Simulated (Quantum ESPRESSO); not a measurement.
# The states of the two spins in NiPSe3, part 2 of 2

Where do the states of the two spins of NiPSe3 lie?

Quantum ESPRESSO 7.5; LDA; plane waves with GBRV 1.5 LDA potentials, no spin-orbit coupling.

So far, absolute magnetization (μB): step 2 (the magnetic state) 1.53.

## Step 3: Projected density of states

Level of this step: LDA; plane waves with GBRV 1.5 LDA potentials, no spin-orbit coupling, projections on orthogonalised atomic orbitals (Quantum ESPRESSO).

The input, projwfc.in:

```
&PROJWFC
  prefix = 'pwscf'
  outdir = './tmp'
  filpdos = 'pdos'
  ngauss = 0
  degauss = 0.01
  DeltaE = 0.05
  Emin = -2.14
  Emax = 11.86
/
```

Started as:

```sh
> OMP_NUM_THREADS=1 mpirun -n 4 projwfc.x -nk 4 -in projwfc.in > projwfc.out
```

Output:

```text
[banner, memory and clock lines left out]
Program PROJWFC v.7.5 starts

     [... lines left out ...]
     IMPORTANT: XC functional enforced from input :
     Exchange-correlation= PZ
                           (   1   1   0   0   0   0   0)
     Any further DFT definition will be discarded
     Please, verify this is what you really want

     G-vector sticks info

     Check: negative core charge=   -0.000002

     Gaussian broadening (read from input): ngauss,degauss=   0    0.010000

     Calling projwave ....

  Problem Sizes
  natomwfc =           58
  nbnd     =           59
  nkstot   =           48
  npwx     =         6298
  nkb      =          180

     Atomic states used for projection
     (read from pseudopotential files):

     state #   1: atom   1 (Ni1), wfc  1 (l=0 m= 1)
     state #   2: atom   1 (Ni1), wfc  2 (l=1 m= 1)
     state #   3: atom   1 (Ni1), wfc  2 (l=1 m= 2)
     state #   4: atom   1 (Ni1), wfc  2 (l=1 m= 3)
     state #   5: atom   1 (Ni1), wfc  3 (l=2 m= 1)
     state #   6: atom   1 (Ni1), wfc  3 (l=2 m= 2)
     state #   7: atom   1 (Ni1), wfc  3 (l=2 m= 3)
     state #   8: atom   1 (Ni1), wfc  3 (l=2 m= 4)
     state #   9: atom   1 (Ni1), wfc  3 (l=2 m= 5)
     state #  10: atom   1 (Ni1), wfc  4 (l=0 m= 1)
     state #  11: atom   1 (Ni1), wfc  5 (l=1 m= 1)
     state #  12: atom   1 (Ni1), wfc  5 (l=1 m= 2)
     state #  13: atom   1 (Ni1), wfc  5 (l=1 m= 3)
     state #  14: atom   2 (Ni2), wfc  1 (l=0 m= 1)
     state #  15: atom   2 (Ni2), wfc  2 (l=1 m= 1)
     state #  16: atom   2 (Ni2), wfc  2 (l=1 m= 2)
     state #  17: atom   2 (Ni2), wfc  2 (l=1 m= 3)
     state #  18: atom   2 (Ni2), wfc  3 (l=2 m= 1)
     state #  19: atom   2 (Ni2), wfc  3 (l=2 m= 2)
     state #  20: atom   2 (Ni2), wfc  3 (l=2 m= 3)
     state #  21: atom   2 (Ni2), wfc  3 (l=2 m= 4)
     state #  22: atom   2 (Ni2), wfc  3 (l=2 m= 5)
     state #  23: atom   2 (Ni2), wfc  4 (l=0 m= 1)
     state #  24: atom   2 (Ni2), wfc  5 (l=1 m= 1)
     state #  25: atom   2 (Ni2), wfc  5 (l=1 m= 2)
     state #  26: atom   2 (Ni2), wfc  5 (l=1 m= 3)
     state #  27: atom   3 (P  ), wfc  1 (l=0 m= 1)
     state #  28: atom   3 (P  ), wfc  2 (l=1 m= 1)
     state #  29: atom   3 (P  ), wfc  2 (l=1 m= 2)
     state #  30: atom   3 (P  ), wfc  2 (l=1 m= 3)
     state #  31: atom   4 (P  ), wfc  1 (l=0 m= 1)
     state #  32: atom   4 (P  ), wfc  2 (l=1 m= 1)
     state #  33: atom   4 (P  ), wfc  2 (l=1 m= 2)
     state #  34: atom   4 (P  ), wfc  2 (l=1 m= 3)
     state #  35: atom   5 (Se ), wfc  1 (l=0 m= 1)
     state #  36: atom   5 (Se ), wfc  2 (l=1 m= 1)
     state #  37: atom   5 (Se ), wfc  2 (l=1 m= 2)
     state #  38: atom   5 (Se ), wfc  2 (l=1 m= 3)
     state #  39: atom   6 (Se ), wfc  1 (l=0 m= 1)
     state #  40: atom   6 (Se ), wfc  2 (l=1 m= 1)
     state #  41: atom   6 (Se ), wfc  2 (l=1 m= 2)
     state #  42: atom   6 (Se ), wfc  2 (l=1 m= 3)
     state #  43: atom   7 (Se ), wfc  1 (l=0 m= 1)
     state #  44: atom   7 (Se ), wfc  2 (l=1 m= 1)
     state #  45: atom   7 (Se ), wfc  2 (l=1 m= 2)
     state #  46: atom   7 (Se ), wfc  2 (l=1 m= 3)
     state #  47: atom   8 (Se ), wfc  1 (l=0 m= 1)
     state #  48: atom   8 (Se ), wfc  2 (l=1 m= 1)
     state #  49: atom   8 (Se ), wfc  2 (l=1 m= 2)
     state #  50: atom   8 (Se ), wfc  2 (l=1 m= 3)
     state #  51: atom   9 (Se ), wfc  1 (l=0 m= 1)
     state #  52: atom   9 (Se ), wfc  2 (l=1 m= 1)
     state #  53: atom   9 (Se ), wfc  2 (l=1 m= 2)
     state #  54: atom   9 (Se ), wfc  2 (l=1 m= 3)
     state #  55: atom  10 (Se ), wfc  1 (l=0 m= 1)
     state #  56: atom  10 (Se ), wfc  2 (l=1 m= 1)
     state #  57: atom  10 (Se ), wfc  2 (l=1 m= 2)
     state #  58: atom  10 (Se ), wfc  2 (l=1 m= 3)

 [... projections of the bands left out ...]

Lowdin Charges:

     Atom #   1: total charge =  18.4878, s =  2.5294, p =  7.2693, d =  8.6891,
                 spin up      =   9.5129, s =  1.2657,
                 spin up      =   9.5129, p =  3.6333, pz=  1.2155, px=  1.2090, py=  1.2089,
                 spin up      =   9.5129, d =  4.6138, dz2=  0.9684, dxz=  0.8929, dyz=  0.8905, dx2-y2=  0.9319, dxy=  0.9300,
                 spin down    =   8.9749, s =  1.2637,
                 spin down    =   8.9749, p =  3.6360, pz=  1.2170, px=  1.2098, py=  1.2092,
                 spin down    =   8.9749, d =  4.0752, dz2=  0.9619, dxz=  0.7126, dyz=  0.7150, dx2-y2=  0.8423, dxy=  0.8435,
                 polarization =   0.5380, s =  0.0020, p = -0.0027, d =  0.5386,
     Atom #   2: total charge =  18.4878, s =  2.5294, p =  7.2693, d =  8.6890,
                 spin up      =   8.9749, s =  1.2637,
                 spin up      =   8.9749, p =  3.6360, pz=  1.2170, px=  1.2098, py=  1.2092,
                 spin up      =   8.9749, d =  4.0752, dz2=  0.9619, dxz=  0.7126, dyz=  0.7150, dx2-y2=  0.8423, dxy=  0.8435,
                 spin down    =   9.5129, s =  1.2657,
                 spin down    =   9.5129, p =  3.6333, pz=  1.2155, px=  1.2090, py=  1.2089,
                 spin down    =   9.5129, d =  4.6138, dz2=  0.9684, dxz=  0.8929, dyz=  0.8905, dx2-y2=  0.9319, dxy=  0.9300,
                 polarization =  -0.5380, s = -0.0020, p =  0.0027, d = -0.5386,
     Atom #   3: total charge =   4.5806, s =  1.4640, p =  3.1165, d =  0.0000,
                 spin up      =   2.2903, s =  0.7320,
                 spin up      =   2.2903, p =  1.5583, pz=  0.5537, px=  0.5021, py=  0.5025,
                 spin up      =   2.2903, d =  0.0000, dz2=  0.0000, dxz=  0.0000, dyz=  0.0000, dx2-y2=  0.0000, dxy=  0.0000,
                 spin down    =   2.2903, s =  0.7320,
                 spin down    =   2.2903, p =  1.5583, pz=  0.5537, px=  0.5021, py=  0.5025,
                 spin down    =   2.2903, d =  0.0000, dz2=  0.0000, dxz=  0.0000, dyz=  0.0000, dx2-y2=  0.0000, dxy=  0.0000,
                 polarization =  -0.0000, s = -0.0000, p = -0.0000, d =  0.0000,
     Atom #   4: total charge =   4.5806, s =  1.4640, p =  3.1165, d =  0.0000,
                 spin up      =   2.2903, s =  0.7320,
                 spin up      =   2.2903, p =  1.5583, pz=  0.5537, px=  0.5021, py=  0.5025,
                 spin up      =   2.2903, d =  0.0000, dz2=  0.0000, dxz=  0.0000, dyz=  0.0000, dx2-y2=  0.0000, dxy=  0.0000,
                 spin down    =   2.2903, s =  0.7320,
                 spin down    =   2.2903, p =  1.5583, pz=  0.5537, px=  0.5021, py=  0.5025,
                 spin down    =   2.2903, d =  0.0000, dz2=  0.0000, dxz=  0.0000, dyz=  0.0000, dx2-y2=  0.0000, dxy=  0.0000,
                 polarization =  -0.0000, s = -0.0000, p = -0.0000, d =  0.0000,
     Atom #   5: total charge =   5.8515, s =  1.7905, p =  4.0610, d =  0.0000,
                 spin up      =   2.9258, s =  0.8953,
                 spin up      =   2.9258, p =  2.0305, pz=  0.7843, px=  0.5293, py=  0.7170,
                 spin up      =   2.9258, d =  0.0000, dz2=  0.0000, dxz=  0.0000, dyz=  0.0000, dx2-y2=  0.0000, dxy=  0.0000,
                 spin down    =   2.9258, s =  0.8953,
                 spin down    =   2.9258, p =  2.0305, pz=  0.7843, px=  0.5293, py=  0.7170,
                 spin down    =   2.9258, d =  0.0000, dz2=  0.0000, dxz=  0.0000, dyz=  0.0000, dx2-y2=  0.0000, dxy=  0.0000,
                 polarization =   0.0000, s = -0.0000, p =  0.0000, d =  0.0000,
     Atom #   6: total charge =   5.8515, s =  1.7905, p =  4.0610, d =  0.0000,
                 spin up      =   2.9258, s =  0.8953,
                 spin up      =   2.9258, p =  2.0305, pz=  0.7843, px=  0.5293, py=  0.7170,
                 spin up      =   2.9258, d =  0.0000, dz2=  0.0000, dxz=  0.0000, dyz=  0.0000, dx2-y2=  0.0000, dxy=  0.0000,
                 spin down    =   2.9258, s =  0.8953,
                 spin down    =   2.9258, p =  2.0305, pz=  0.7843, px=  0.5293, py=  0.7170,
                 spin down    =   2.9258, d =  0.0000, dz2=  0.0000, dxz=  0.0000, dyz=  0.0000, dx2-y2=  0.0000, dxy=  0.0000,
                 polarization =   0.0000, s = -0.0000, p =  0.0000, d =  0.0000,
     Atom #   7: total charge =   5.8433, s =  1.7903, p =  4.0530, d =  0.0000,
                 spin up      =   2.9206, s =  0.8952,
                 spin up      =   2.9206, p =  2.0254, pz=  0.7828, px=  0.6662, py=  0.5764,
                 spin up      =   2.9206, d =  0.0000, dz2=  0.0000, dxz=  0.0000, dyz=  0.0000, dx2-y2=  0.0000, dxy=  0.0000,
                 spin down    =   2.9227, s =  0.8951,
                 spin down    =   2.9227, p =  2.0276, pz=  0.7842, px=  0.6702, py=  0.5733,
                 spin down    =   2.9227, d =  0.0000, dz2=  0.0000, dxz=  0.0000, dyz=  0.0000, dx2-y2=  0.0000, dxy=  0.0000,
                 polarization =  -0.0021, s =  0.0001, p = -0.0022, d =  0.0000,
     Atom #   8: total charge =   5.8433, s =  1.7903, p =  4.0530, d =  0.0000,
                 spin up      =   2.9227, s =  0.8951,
                 spin up      =   2.9227, p =  2.0276, pz=  0.7842, px=  0.6702, py=  0.5733,
                 spin up      =   2.9227, d =  0.0000, dz2=  0.0000, dxz=  0.0000, dyz=  0.0000, dx2-y2=  0.0000, dxy=  0.0000,
                 spin down    =   2.9206, s =  0.8952,
                 spin down    =   2.9206, p =  2.0254, pz=  0.7828, px=  0.6662, py=  0.5764,
                 spin down    =   2.9206, d =  0.0000, dz2=  0.0000, dxz=  0.0000, dyz=  0.0000, dx2-y2=  0.0000, dxy=  0.0000,
                 polarization =   0.0021, s = -0.0001, p =  0.0022, d =  0.0000,
     Atom #   9: total charge =   5.8433, s =  1.7903, p =  4.0530, d =  0.0000,
                 spin up      =   2.9227, s =  0.8951,
                 spin up      =   2.9227, p =  2.0276, pz=  0.7842, px=  0.6702, py=  0.5733,
                 spin up      =   2.9227, d =  0.0000, dz2=  0.0000, dxz=  0.0000, dyz=  0.0000, dx2-y2=  0.0000, dxy=  0.0000,
                 spin down    =   2.9206, s =  0.8952,
                 spin down    =   2.9206, p =  2.0254, pz=  0.7828, px=  0.6662, py=  0.5764,
                 spin down    =   2.9206, d =  0.0000, dz2=  0.0000, dxz=  0.0000, dyz=  0.0000, dx2-y2=  0.0000, dxy=  0.0000,
                 polarization =   0.0021, s = -0.0001, p =  0.0022, d =  0.0000,
     Atom #  10: total charge =   5.8433, s =  1.7903, p =  4.0530, d =  0.0000,
                 spin up      =   2.9206, s =  0.8952,
                 spin up      =   2.9206, p =  2.0254, pz=  0.7828, px=  0.6662, py=  0.5764,
                 spin up      =   2.9206, d =  0.0000, dz2=  0.0000, dxz=  0.0000, dyz=  0.0000, dx2-y2=  0.0000, dxy=  0.0000,
                 spin down    =   2.9227, s =  0.8951,
                 spin down    =   2.9227, p =  2.0276, pz=  0.7842, px=  0.6702, py=  0.5733,
                 spin down    =   2.9227, d =  0.0000, dz2=  0.0000, dxz=  0.0000, dyz=  0.0000, dx2-y2=  0.0000, dxy=  0.0000,
                 polarization =  -0.0021, s =  0.0001, p = -0.0022, d =  0.0000,
     Spilling Parameter:   0.0096
```

Wall time 3.3 s (4 MPI ranks of Arm Neoverse V2, shared host); peak memory 0.47 GiB.

The density of states has structure finer than the step of the table below, so its rows give means over 0.5 eV, whole bins alone (the curve runs from -9.00 to 5.05 eV). Peaks (eV: height): up = down -3.85: 7.3, -2.35: 5.85, -1.70: 6.93, -1.35: 7.26; Ni1 d up -3.90: 1.07, -3.35: 1.37, -1.90: 3.63, -0.35: 0.995; Ni1 d down -1.35: 4.36, 0.40: 1.54; Ni2 d up -1.35: 4.36, 0.40: 1.54; Ni2 d down -3.90: 1.07, -3.35: 1.37, -1.90: 3.63, -0.35: 0.995.

Gaussian broadening of 0.136 eV on the SCF mesh. Table of density of states by energy, zero at the Fermi level; means over each step; 7 of 9 lines; values in states/eV/cell:

| energy (eV) | up = down | Ni1 d up | Ni1 d down | Ni2 d up | Ni2 d down | P3 p up | P3 p down |
| --- | --- | --- | --- | --- | --- | --- | --- |
| -7.5 | 0 | 0 | 0 | 0 | 0 | 0 | 0 |
| -7.0 | 0.0450 | 3.1e-4 | 2.7e-4 | 2.7e-4 | 3.1e-4 | 0.00828 | 0.00828 |
| -6.5 | 3.51 | 0.0430 | 0.0358 | 0.0358 | 0.0430 | 0.557 | 0.557 |
| -6.0 | 3.73 | 0.0458 | 0.0357 | 0.0357 | 0.0458 | 0.618 | 0.618 |
| -5.5 | 1.53 | 0.0282 | 0.0209 | 0.0209 | 0.0282 | 0.230 | 0.230 |
| -5.0 | 1.41 | 0.0246 | 0.0163 | 0.0163 | 0.0246 | 0.150 | 0.150 |
| -4.5 | 1.87 | 0.0754 | 0.0471 | 0.0471 | 0.0754 | 0.0954 | 0.0954 |
| -4.0 | 5.05 | 0.732 | 0.306 | 0.306 | 0.731 | 0.154 | 0.154 |
| -3.5 | 4.82 | 0.942 | 0.534 | 0.534 | 0.942 | 0.0913 | 0.0913 |
| -3.0 | 4.62 | 0.638 | 0.670 | 0.670 | 0.638 | 0.0840 | 0.0840 |
| -2.5 | 5.05 | 0.956 | 0.572 | 0.572 | 0.956 | 0.138 | 0.138 |
| -2.0 | 5.37 | 2.51 | 0.807 | 0.807 | 2.51 | 0.104 | 0.104 |
| -1.5 | 6.59 | 1.84 | 3.04 | 3.04 | 1.84 | 0.0716 | 0.0716 |
| -1.0 | 2.54 | 0.308 | 1.38 | 1.38 | 0.308 | 0.0243 | 0.0243 |
| -0.5 | 2.42 | 0.674 | 0.379 | 0.379 | 0.674 | 0.0904 | 0.0904 |
| 0.0 | 2.68 | 0.524 | 0.691 | 0.691 | 0.524 | 0.0432 | 0.0432 |
| 0.5 | 2.84 | 0.269 | 0.912 | 0.912 | 0.269 | 0.0330 | 0.0330 |
| 1.0 | 1.45 | 0.0263 | 0.0608 | 0.0608 | 0.0263 | 0.0533 | 0.0533 |
| 1.5 | 2.17 | 0.0675 | 0.108 | 0.108 | 0.0675 | 0.139 | 0.139 |
| 2.0 | 1.14 | 0.0115 | 0.0184 | 0.0184 | 0.0115 | 0.148 | 0.148 |
| 2.5 | 3.57 | 0.0309 | 0.0460 | 0.0460 | 0.0309 | 0.709 | 0.709 |
| 3.0 | 3.03 | 0.0336 | 0.0488 | 0.0488 | 0.0336 | 0.629 | 0.629 |
| 3.5 | 1.90 | 0.0177 | 0.0239 | 0.0239 | 0.0177 | 0.375 | 0.375 |
| 4.0 | 1.38 | 0.00807 | 0.0104 | 0.0104 | 0.00807 | 0.162 | 0.162 |
| 4.5 | 1.09 | 0.00399 | 0.00495 | 0.00495 | 0.00399 | 0.0275 | 0.0275 |

## Step 4: Outcome

```
state                      : antiferromagnetic
largest moment in a sphere : 0.547 μB
```

The most distinct maxima of the density of states (up = down) lie at -3.85, -3.20, -2.35, -1.70 and -1.35 eV, the highest at -3.85 eV. These are Kohn–Sham states without spin–orbit coupling, on the mesh of the self-consistent run. The moments are opposed on like sites, so the totals of the two spins are equal and the projections on single atoms show the splitting.

[Logs and program files are shortened in this print: banners, set-up blocks, solver, clock and traceback lines can be left out without a mark of their own.]

[Logs are printed without paths, hosts, clocks, repeated set-up lines and the standing remarks that a program may print on its own settings, such as how far it seeks lower states.]

[Hosts, paths, dates, database ids (printed as entryN), source tags and the programs' standing remarks are cut or masked in the printed files.]

[Where a cell is said to come from a database of computed structures, the database is the Materials Project.]
